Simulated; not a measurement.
# Monolayer T-TaS2: surface electronic structure, part 2 of 4

Wanted: the bands by layer, the work function or ionisation potential, and valence spectra of monolayer T-TaS2. The plain 1×1 cell leaves out the charge-density wave that the real sheet forms.

DFT, PBE, plane-wave PAW, default files, scalar-relativistic (the session's first sound run).

So far, work function, upper face (eV): step 3 (relaxation) 4.88.

## 4. Layer-resolved bands, DOS and potential

The main run: bands along the zone's path, the projected DOS and the planar potential.

Contents of input.yaml:

```yaml
crystal:
  lattice:
    - [3.3500000002, 0.0, 0.0]
    - [-1.6750000001, 2.9011851028, 0.0]
    - [0.0, 0.0, 17.93]
  atoms:
    - { symbol: S, position: [0.3333333333, 0.6666666667, 0.5854924744] }
    - { symbol: Ta, position: [0.0, 0.0, 0.5], spin: -0.6 }
    - { symbol: S, position: [0.6666666667, 0.3333333333, 0.4145075256] }
magnetization:
  spin_polarized: true
kpoints:
  mp_grid: { grid: [12, 12, 1] }
scf:
  occupations: { method: fermi_dirac, width: 0.02 }
  n_extra_bands: 8
hamiltonian:
  xc: pbe
  pseudopotentials: { kind: paw }
output:
  forces: true
  write_potential: true
  volumetric_format: []
  efg: { contact_densities: true }
  dos:
    projected: true
    de: 0.05
    e_range: [-30, 12]
    method: { smearing: { sigma: 0.12, scheme: gaussian } }
  eigenstates:
    kpoints:
      - [0.33333333, 0.33333333, 0.0]
      - [0.31666667, 0.31666667, 0.0]
      - [0.3, 0.3, 0.0]
      - [0.28333333, 0.28333333, 0.0]
      - [0.26666667, 0.26666667, 0.0]
      - [0.25, 0.25, 0.0]
      # [... 40 more points ...]
      - [0.36666667, 0.26666667, 0.0]
      - [0.35, 0.3, 0.0]
    e_range: [-8.0, 6.0]
    unfold:
      supercell_matrix: [[1, 0, 0], [0, 1, 0], [0, 0, 1]]
      layers:
        axis: 3
        edges: [0.195204, 0.43872, 0.459147, 0.540853, 0.56128, 0.804796]
```

The run is started by

```sh
$ dft run input.yaml --threads 2 --pin off --max-ram 4096MiB --backend cpu --events-out ev --progress --plain --runs-dir out
```

Numbers of over 12 decimals in the logs are rounded to 6 here.

What it wrote:

```text
[...]
Crystal: 3 atoms, lattice volume = 174.261 Å³
Basis set: ecut = 420 eV, 3455 PW (Γ), exchange–correlation on 48×48×240 points (8 copies of the dense FFT grid, shifted against one another)
Bands: 21, of which v1, the nominal top of the filled ones, is band 13 counted from 1 (12 counted from 0)
Symmetry: 12 space group operations
[...]
k-points: 19 of 144
[...]
Starting moments: Σ|m| = 0.6 μB on 1 of 3 sites
[...]
SCF iter   1: F=—  HF=-11740.173655 eV  |F-HF|=—  |Δ(HF+E_count)|=         —  Δρ=1.66e-2 (↑1.30e-2 ↓1.66e-2)  dr2=1.87e0  dr2_m=3.26e-2  M=-0.146 μB ∫|m|=0.161 μB  β_m=0.30  ethr=3.10e-3  ⟨swp⟩=9.2  Hψ=5464  notcnv=0
[...]
SCF iter  12: F=-11739.485800 eV  HF=-11739.485800 eV  |F-HF|=1.75e-10  |Δ(HF+E_count)|=  6.91e-11  Δρ=9.03e-8 (↑9.03e-8 ↓7.19e-8)  dr2=1.89e-10  dr2_m=4.45e-13  M=-0.000 μB ∫|m|=0.000 μB  ethr=1.00e-12  ⟨swp⟩=14.3  Hψ=5876  notcnv=0
SCF 1 converged in 12 iterations: F = -11739.485800 eV  dr2 = 1.89e-10
[...]
SCF converged after 12 iterations
Magnetization: -0.0000 μB (12.5000 up, 12.5000 down)
Absolute magnetization: 0.0000 μB (∫|ρ↑−ρ↓|, with the PAW one-centre terms)
[...]
Per-site moments (μB) at R_I (Å): [(-1.3663276890368554e-7, 1.018011), (5.894113580911057e-8, 1.018011), (-1.3663276889011371e-7, 1.018011)]
Free energy (F): -11739.485800 eV
[...]
Internal energy: -11739.483144 eV  (E = F + TS)
E sigma→0 (E₀):  -11739.484472 eV
Entropy (-TS):   -0.002656 eV (-0.885 meV/atom)
Fermi energy:    0.141203 eV
[...]
--- Forces (eV/Å), atoms counted from 1 ---
  atom   1  S      0.00000000     0.00000000     0.17856915
  atom   2  Ta     0.00000000     0.00000000     0.00000000
  atom   3  S     -0.00000000    -0.00000000    -0.17856915
  max |Σ_I F_I| component: 5.55e-17 eV/Å
[...]
atom   1  S  V_zz =    -1.329162   η = 0.0000   by run symmetry: allowed
            electrostatic potential = -1625.523417 V   contact ρ = 19769.662000 e/Å³   contact ρ_s (e/Å³): all electrons -0.000001, valence -0.000001
  atom   2  Ta V_zz =   -17.069568   η = 0.0000   by run symmetry: allowed
[...]
atom   3  S  V_zz =    -1.329162   η = 0.0000   by run symmetry: allowed
[...]
--- Band table (eV; the first three rows and the last of 38) ---
  k-point 0 ↑: bands = [... 9 lower, -2.5619, -0.6290, -0.6290, 0.2334, 0.2334, 0.4845, 4.1227, 4.1227, ... 4 higher]
  k-point 1 ↑: bands = [... 9 lower, -2.2807, -1.4386, -1.0408, 0.2618, 0.6724, 0.8077, 3.7758, 4.0899, ... 4 higher]
  k-point 2 ↑: bands = [... 9 lower, -2.7679, -1.9679, -1.5725, -0.0048, 1.2809, 1.2953, 3.4203, 4.0862, ... 4 higher]
  k-point 18 ↓: bands = [... 9 lower, -3.5261, -3.5261, -3.3621, 1.5375, 1.7484, 1.7484, 4.5165, 4.5165, ... 4 higher]
```

It took 18 s on 2 threads of AMD EPYC 7R43, shared host; peak memory 0.58 GiB; 34 s of CPU time.

Numbers from this step:

- free energy: -11739.4858 eV
- energy at zero smearing: -11739.4845 eV
- smearing term TS: 0.002656 eV
- Fermi energy: 0.1412 eV
- share of occupied states in no projected shell: 0.0115 of the occupied states in the window
- DOS at the Fermi level: 1.704 states/eV/cell
- work function, upper face: 5.011 eV
- work function, lower face: 5.011 eV

A(k,E), total, spin up over k along the path and E. Zero: Fermi level.

Values in eV⁻¹, 12 rows by 16 columns, each cell a mean:
```
1.07 0.57 0.38 0.95 1.17 1.66 2.42 2.06 1.18 1.21 1.39 0.84 0.92 1.00 0.86 1.10
0.24 1.04 1.38 0.97 0.76 0.58 0.31 0.43 0.81 0.64 0.33 0.89 1.25 1.11 0.58 0.22
1.38 0.51 0.32 0.72 0.67 0.22 0.16 0.18 0.35 1.13 1.50 0.95 0.55 0.74 1.34 1.59
1.19 1.50 1.35 1.04 1.25 1.45 0.76 1.20 1.55 0.73 0.21 0.12 0.09 0.12 0.44 1.00
0.12 0.18 0.43 0.81 0.92 1.25 2.22 1.61 0.95 0.63 0.24 0.15 0.14 0.52 0.58 0.13
0.08 0.09 0.12 0.20 0.31 1.02 1.56 1.44 0.66 0.57 0.85 0.90 0.90 0.48 0.11 0.08
0.14 0.21 0.64 0.93 1.55 1.58 0.61 1.04 1.65 1.57 1.37 1.05 1.04 0.60 0.20 0.14
1.47 1.20 1.08 1.55 1.21 0.58 0.84 0.65 0.95 0.84 0.82 1.04 1.00 1.42 1.38 1.44
1.35 2.09 1.87 1.06 1.02 1.36 1.43 1.43 1.09 1.26 1.40 1.58 1.66 1.68 2.01 1.40
2.05 1.31 1.58 1.76 1.16 0.34 0.18 0.23 0.71 1.44 1.33 0.94 0.90 0.93 1.06 1.98
0.55 0.75 0.38 0.20 0.45 0.77 0.78 0.78 0.67 0.32 0.59 0.75 0.43 0.59 0.85 0.60
0.08 0.08 0.07 0.06 0.06 0.09 0.11 0.10 0.07 0.06 0.07 0.23 0.55 0.40 0.14 0.08
```
Columns: k along the path (Å⁻¹) from 0 to 2.96; rows upwards: E (eV) from -7.7 to 4.47.

A(k,E), total, spin dn over k along the path and E. Zero: Fermi level.

Ten even steps from '_' (0.04 eV⁻¹) to '@' (3.12 eV⁻¹), each cell a mean:
```
++::______..--....::==##@@%%++--::--==**++----====--::..--++
..::--::....::++********++++**==----==::..__......::----::..
____..--====--::::::....____..----::..____..--==--::..______
__..--------::..______________________..--++++====++++::..__
----..______::--..________________..==**++::......::--****--
%%++--....____..--::..________..++**==..______________..--%%
..--++**++==----==++++::..::++**==..__________________..--::
______..--========++##@@@@@@**--..__________________..--..__
____________........::--++==::----::..____________::::______
____________________..++##++::....::----::::....--::________
________________..::++==::--++--........::::----..__________
__________..----==**==..__..--++****==----------::__________
______..----::--++++==--::--==++----==++--::::::==::..______
::::----::::==++==......::......--......--------==**++==--::
@@%%++==++##++----------==------++++==------::::::--++**%%@@
--==**@@**::::--::::==++++++++--::------==++**++++******==--
::--==::::==++------::______..------==++----==++++==------::
@@**====++####**::..____________::======----::::::::--==++%%
========--......----::..__....::--::::--::..________..::====
____..____________..::------::..________::--......::----..__
__________________________________________..::----::..______
____________________________________________________________
```
Columns: k along the path (Å⁻¹) from 0 to 2.96; rows upwards: E (eV) from -7.7 to 4.47.

A(k,E), top over k along the path and E. Zero: Fermi level.

Ten even steps from '_' (0.02 eV⁻¹) to '@' (1.97 eV⁻¹), each cell a mean:
```
--..______..::....::==##@@##==--::::--====::------::......--
__..::......::==++++++++==++++==------..__________..::::..__
______..::::::....::..______..::::::________________________
__________....__________________________....________..______
....________....__________________..::::..____________..::..
--::..__________::..__________..----::__________________..--
__..::----::::::::----..__..--==::______________________..__
________..::::::::--========--..____________________....____
__________________....::--::....::..______________....______
____________________..++%%**..____..::::........::..________
________________....++==::==++--....__....::::::..__________
__________..--====++==..__..--++****==------====::__________
______..----::::==++==--::--==++----==++==::::::==::..______
::--==--::::======..__..::......--......----------**++==--::
@@%%++==++**==--::::..::::::::::--==--::::::::::::::++**%%@@
::==**%%**::::--::::----------::..----::==++++==++++****==::
..--==::::====::::::..______..::::::====--::==++==--::----..
%%++==--==**++==::______________..----------::::::------++%%
========--..__..::::..______..::::::..::::..________..::====
____..____________....::::::::..________..::......::--::..__
____________________________________________::::::::..______
____________________________________________________________
```
Columns: k along the path (Å⁻¹) from 0 to 2.96; rows upwards: E (eV) from -7.7 to 4.47.

A(k,E), middle over k along the path and E. Zero: Fermi level.

Values in eV⁻¹, 12 rows by 16 columns, each cell a mean:
```
1.06 0.53 0.36 0.77 0.87 0.99 1.24 1.12 0.80 0.95 1.13 0.69 0.74 0.82 0.78 1.09
0.28 1.35 1.66 0.93 0.60 0.41 0.19 0.28 0.62 0.53 0.35 1.20 1.93 1.64 0.75 0.24
1.71 0.67 0.39 0.84 0.66 0.17 0.11 0.13 0.30 1.20 1.86 1.42 0.91 1.16 1.87 1.97
1.44 1.61 1.35 0.98 1.16 1.31 0.66 1.07 1.45 0.74 0.23 0.13 0.11 0.13 0.47 1.20
0.13 0.19 0.44 0.81 0.87 1.16 2.12 1.53 0.87 0.57 0.21 0.12 0.11 0.42 0.54 0.14
0.06 0.07 0.08 0.11 0.17 0.45 0.45 0.53 0.35 0.42 0.69 0.70 0.67 0.35 0.08 0.06
0.08 0.10 0.22 0.30 0.63 0.62 0.26 0.41 0.64 0.60 0.52 0.37 0.35 0.24 0.10 0.08
0.67 0.52 0.45 0.75 0.60 0.37 0.50 0.41 0.51 0.45 0.39 0.49 0.50 0.61 0.60 0.65
0.73 1.04 1.02 0.55 0.67 1.13 1.26 1.23 0.84 0.67 0.83 0.93 0.98 0.98 1.03 0.75
0.88 0.68 0.91 1.24 0.93 0.27 0.15 0.19 0.57 1.09 0.75 0.43 0.34 0.36 0.46 0.85
0.22 0.30 0.19 0.14 0.38 0.67 0.68 0.68 0.57 0.25 0.38 0.41 0.22 0.29 0.38 0.24
0.04 0.04 0.04 0.04 0.05 0.07 0.10 0.08 0.05 0.04 0.05 0.12 0.28 0.20 0.07 0.04
```
Columns: k along the path (Å⁻¹) from 0 to 2.96; rows upwards: E (eV) from -7.7 to 4.47.

Peaks of A(k,E) at the labelled points: for each region the eleven nearest the zero at most, each over 6 % of that point's highest, and the highest may be left out; weight and spread sum the levels within three half widths or 0.3 eV, so near peaks share levels. Peaks of the spectral function, the first 40 of 58 rows:

| point | weight on | E (eV) | A (1/eV) | weight near the peak | rms spread of levels (eV) |
| --- | --- | --- | --- | --- | --- |
| K | total | -5.36 | 8.485 | 6 | 0.081 |
| K | total | -3.64 | 8.563 | 6 | 0.077 |
| K | total | 1.58 | 8.032 | 6 | 0.099 |
| K | total | 4.38 | 6.42 | 4 | 0 |
| K | top | -5.36 | 2.498 | 1.79 | 0.083 |
| K | top | -3.62 | 2.644 | 1.901 | 0.081 |
| K | top | 1.6 | 1.146 | 0.778 | 0.078 |
| K | top | 4.38 | 1.189 | 0.742 | 0 |
| K | middle | -5.34 | 1.836 | 1.23 | 0.069 |
| K | middle | -3.66 | 2.331 | 1.491 | 0.045 |
| K | middle | 1.58 | 4.825 | 3.698 | 0.102 |
| K | middle | 4.38 | 3.191 | 1.986 | 0 |
| Γ | total | -6.3 | 3.256 | 2 | 0 |
| Γ | total | -3.88 | 6.536 | 4 | 0 |
| Γ | total | -2.7 | 3.497 | 2 | 0 |
| Γ | total | -0.76 | 6.874 | 4 | 0 |
| Γ | total | 0.12 | 8.043 | 6 | 0.118 |
| Γ | total | 4 | 7.565 | 6 | 0.169 |
| Γ | total | 4.32 | 5.848 | 8 | 0.284 |
| Γ | top | -6.3 | 0.785 | 0.483 | 0 |
| Γ | top | -3.88 | 1.209 | 0.729 | 0 |
| Γ | top | -2.7 | 1.064 | 0.624 | 0 |
| Γ | top | -0.76 | 2.559 | 1.566 | 0 |
| Γ | top | 0.3 | 1.053 | 0.781 | 0.123 |
| Γ | top | 4 | 2.208 | 1.827 | 0.173 |
| Γ | top | 4.32 | 1.872 | 2.519 | 0.285 |
| Γ | middle | -6.3 | 1.43 | 0.882 | 0 |
| Γ | middle | -3.88 | 2.94 | 1.821 | 0 |
| Γ | middle | -2.7 | 0.685 | 0.357 | 0 |
| Γ | middle | -0.74 | 0.674 | 0.247 | 0 |
| Γ | middle | 0.1 | 4.66 | 3.293 | 0.1 |
| Γ | middle | 3.98 | 2.488 | 1.61 | 0.088 |
| M | total | -6.82 | 3.274 | 2 | 0 |
| M | total | -4.88 | 3.873 | 4 | 0.246 |
| M | total | -4.4 | 4.235 | 6 | 0.394 |
| M | total | -3.94 | 3.996 | 4 | 0.236 |
| M | total | -2.88 | 3.6 | 2 | 0 |
| M | total | -2 | 3.6 | 2 | 0 |
| M | total | -1.16 | 3.468 | 2 | 0 |
| M | total | 2.5 | 3.645 | 4 | 0.285 |

The DOS has structure finer than the step of the table below, so its rows give means over 0.5 eV, whole bins alone (the curve runs from -16.6 to 5.12 eV). Peaks (eV: height): total -13.28: 5.34, -5.08: 4.52, -4.28: 3.89, -3.88: 6.47; S 3p -5.08: 3.26, -4.28: 2.48, -3.88: 4.09, -2.88: 2.86; Ta 5d -3.88: 2.08, 1.73: 1.88, 2.33: 2.53, 2.73: 2.24; S 3s -13.28: 4.29; Ta 6p* 3.73: 0.380, 4.92: 1.53.

* holds the states left over by the projection beside any projected weight of its own. DOS against E, zero at the Fermi level; means over each step; values in states/eV/cell:

| E (eV) | total | S 3p | Ta 5d | S 3s | Ta 6p* | Ta 6s |
| --- | --- | --- | --- | --- | --- | --- |
| -15.5 | 0 | 0 | 0 | 0 | 0 | 0 |
| -15.0 | 0.0775 | 0.00164 | 2.4e-5 | 0.0444 | 9.1e-5 | 0.0312 |
| -14.5 | 0.490 | 0.0136 | 0.00103 | 0.295 | 0.00198 | 0.178 |
| -14.0 | 0.644 | 0.0237 | 0.0112 | 0.430 | 0.00527 | 0.173 |
| -13.5 | 2.29 | 0.0474 | 0.290 | 1.76 | 0.0168 | 0.170 |
| -13.0 | 3.76 | 0.0565 | 0.505 | 3.08 | 0.0325 | 0.0735 |
| -12.5 | 0.746 | 0.0118 | 0.0399 | 0.675 | 0.00915 | 0.00696 |
| -12.0 | 7.2e-6 | 0 | 0 | 6.9e-6 | 0 | 0 |
| -11.5 | 0 | 0 | 0 | 0 | 0 | 0 |
| -11.0 | 0 | 0 | 0 | 0 | 0 | 0 |
| -10.5 | 0 | 0 | 0 | 0 | 0 | 0 |
| -10.0 | 0 | 0 | 0 | 0 | 0 | 0 |
| -9.5 | 0 | 0 | 0 | 0 | 0 | 0 |
| -9.0 | 0 | 0 | 0 | 0 | 0 | 0 |
| -8.5 | 0 | 0 | 0 | 0 | 0 | 0 |
| -8.0 | 0 | 0 | 0 | 0 | 0 | 0 |
| -7.5 | 0 | 0 | 0 | 0 | 0 | 0 |
| -7.0 | 0.126 | 0.0713 | 0.0343 | 0.00148 | 0.00153 | 0.0171 |
| -6.5 | 0.818 | 0.467 | 0.218 | 0.0225 | 0.0109 | 0.1000 |
| -6.0 | 1.58 | 0.915 | 0.400 | 0.0850 | 0.0218 | 0.157 |
| -5.5 | 2.04 | 1.25 | 0.542 | 0.106 | 0.0377 | 0.106 |
| -5.0 | 3.12 | 2.22 | 0.674 | 0.0781 | 0.0750 | 0.0713 |
| -4.5 | 2.32 | 1.49 | 0.682 | 0.0653 | 0.0447 | 0.0370 |
| -4.0 | 4.44 | 2.82 | 1.38 | 0.144 | 0.0718 | 0.0265 |
| -3.5 | 2.54 | 1.68 | 0.706 | 0.0801 | 0.0505 | 0.0242 |
| -3.0 | 2.02 | 1.71 | 0.200 | 0.0515 | 0.0521 | 0.0115 |
| -2.5 | 2.66 | 2.17 | 0.352 | 0.0620 | 0.0573 | 0.0172 |
| -2.0 | 1.75 | 1.55 | 0.156 | 0.00898 | 0.0375 | 9.4e-4 |
| -1.5 | 0.429 | 0.301 | 0.112 | 0.00577 | 0.00794 | 0.00230 |
| -1.0 | 0.585 | 0.232 | 0.320 | 0.0125 | 0.0134 | 0.00692 |
| -0.5 | 1.10 | 0.374 | 0.674 | 0.0150 | 0.0311 | 0.00856 |
| 0.0 | 1.54 | 0.408 | 1.07 | 0.0130 | 0.0483 | 0.00693 |
| 0.5 | 1.15 | 0.358 | 0.751 | 0.00270 | 0.0355 | 0.00432 |
| 1.0 | 1.73 | 0.596 | 1.07 | 0.00240 | 0.0563 | 0.00888 |
| 1.5 | 1.62 | 0.427 | 1.11 | 0.00372 | 0.0536 | 0.0212 |
| 2.0 | 1.39 | 0.256 | 1.06 | 0.00417 | 0.0426 | 0.0233 |
| 2.5 | 1.98 | 0.216 | 1.64 | 0.00390 | 0.0443 | 0.0802 |
| 3.0 | 1.21 | 0.141 | 0.954 | 0.0105 | 0.0367 | 0.0690 |
| 3.5 | 2.44 | 0.779 | 1.23 | 0.108 | 0.313 | 0.00886 |
| 4.0 | 2.19 | 0.813 | 1.06 | 0.0582 | 0.252 | 0.00922 |
| 4.5 | 1.40 | 0.370 | 0.501 | 0.0650 | 0.380 | 0.0842 |

This run's widths, added to any smearing of the DOS itself: Gaussian 0.45 eV, Lorentzian 0.2 eV plus 0.03 an eV of depth. Table of intensity by binding energy, zero at the Fermi level; values in % of the maximum within 13 eV:

| binding energy (eV) | 60 eV | 1486.7 eV | 9251.7 eV |
| --- | --- | --- | --- |
| -1.0 | 1.47 | 1.26 | 0.841 |
| -0.5 | 3.50 | 3.17 | 2.17 |
| 0.0 | 19.2 | 18.4 | 12.9 |
| 0.5 | 32.6 | 30.5 | 21.0 |
| 1.0 | 22.2 | 19.7 | 13.2 |
| 1.5 | 19.5 | 14.1 | 7.83 |
| 2.0 | 39.0 | 23.6 | 10.3 |
| 2.5 | 56.9 | 35.8 | 17.2 |
| 3.0 | 53.2 | 34.9 | 17.8 |
| 3.5 | 72.5 | 55.0 | 32.7 |
| 4.0 | 97.9 | 76.6 | 46.7 |
| 4.5 | 68.4 | 52.8 | 32.4 |
| 5.0 | 67.7 | 50.5 | 30.9 |
| 5.5 | 54.6 | 43.0 | 29.0 |
| 6.0 | 36.8 | 30.2 | 22.6 |
| 6.5 | 22.0 | 18.1 | 14.0 |
| 7.0 | 8.82 | 7.33 | 5.66 |
| 7.5 | 3.44 | 2.97 | 2.28 |
| 8.0 | 2.21 | 2.02 | 1.60 |
| 8.5 | 1.75 | 1.72 | 1.43 |
| 9.0 | 1.58 | 1.67 | 1.46 |
| 9.5 | 1.59 | 1.80 | 1.65 |
| 10.0 | 1.76 | 2.14 | 2.02 |
| 10.5 | 2.16 | 2.78 | 2.70 |
| 11.0 | 3.01 | 4.04 | 3.99 |
| 11.5 | 4.97 | 6.87 | 6.86 |
| 12.0 | 11.0 | 15.6 | 15.6 |
| 12.5 | 35.1 | 49.9 | 50.0 |
| 13.0 | 72.7 | 103 | 103 |
| 13.5 | 57.3 | 81.4 | 83.2 |
| 14.0 | 25.4 | 37.1 | 40.7 |
| 14.5 | 13.4 | 20.1 | 23.6 |
| 15.0 | 6.45 | 9.64 | 11.3 |
| 15.5 | 3.11 | 4.52 | 5.03 |
| 16.0 | 1.91 | 2.71 | 2.92 |
| 16.5 | 1.33 | 1.86 | 1.97 |

Maxima picked by a test of local sharpness, so broad peaks and shoulders can be missing; peaks within 0.45 eV of a curve's cut are left out. Valence peaks, by row:

| photon energy (eV) | binding energy (eV) | height (% of the maximum within 13 eV) | main shell | its share (%) |
| --- | --- | --- | --- | --- |
| 60 | 13.15 | 75.84 | S 3s | 80.77 |
| 60 | 5.1 | 69.04 | S 3p | 54.7 |
| 60 | 3.9 | 100 | Ta 5d | 48.18 |
| 60 | 2.65 | 59.07 | S 3p | 71.39 |
| 60 | 0.5 | 32.82 | Ta 5d | 76.06 |
| 1487 | 13.15 | 107.2 | S 3s | 85.25 |
| 1487 | 5.15 | 51.65 | Ta 5d | 58.47 |
| 1487 | 3.9 | 78.18 | Ta 5d | 65.51 |
| 1487 | 2.65 | 37.43 | S 3p | 48.84 |
| 1487 | 0.45 | 30.68 | Ta 5d | 86.89 |
| 9252 | 13.15 | 107.5 | S 3s | 86.58 |
| 9252 | 5.2 | 32.08 | Ta 5d | 68.18 |
| 9252 | 3.9 | 47.49 | Ta 5d | 78.6 |
| 9252 | 2.65 | 18.16 | Ta 5d | 63.01 |
| 9252 | 0.45 | 21.21 | Ta 5d | 91.56 |

[end of part 2 of 4]

[Logs are printed without paths, hosts, clocks, repeated set-up lines and the standing remarks that a program may print on its own settings, such as how far it seeks lower states.]

[Hosts, paths, dates, database ids (printed as entryN), source tags and the programs' standing remarks are cut or masked in the printed files.]

[Maps of the electrostatic potential energy from the program leave out the sawtooth potential of an applied field or a dipole correction, so their vacuum need not be flat; work functions include it.]
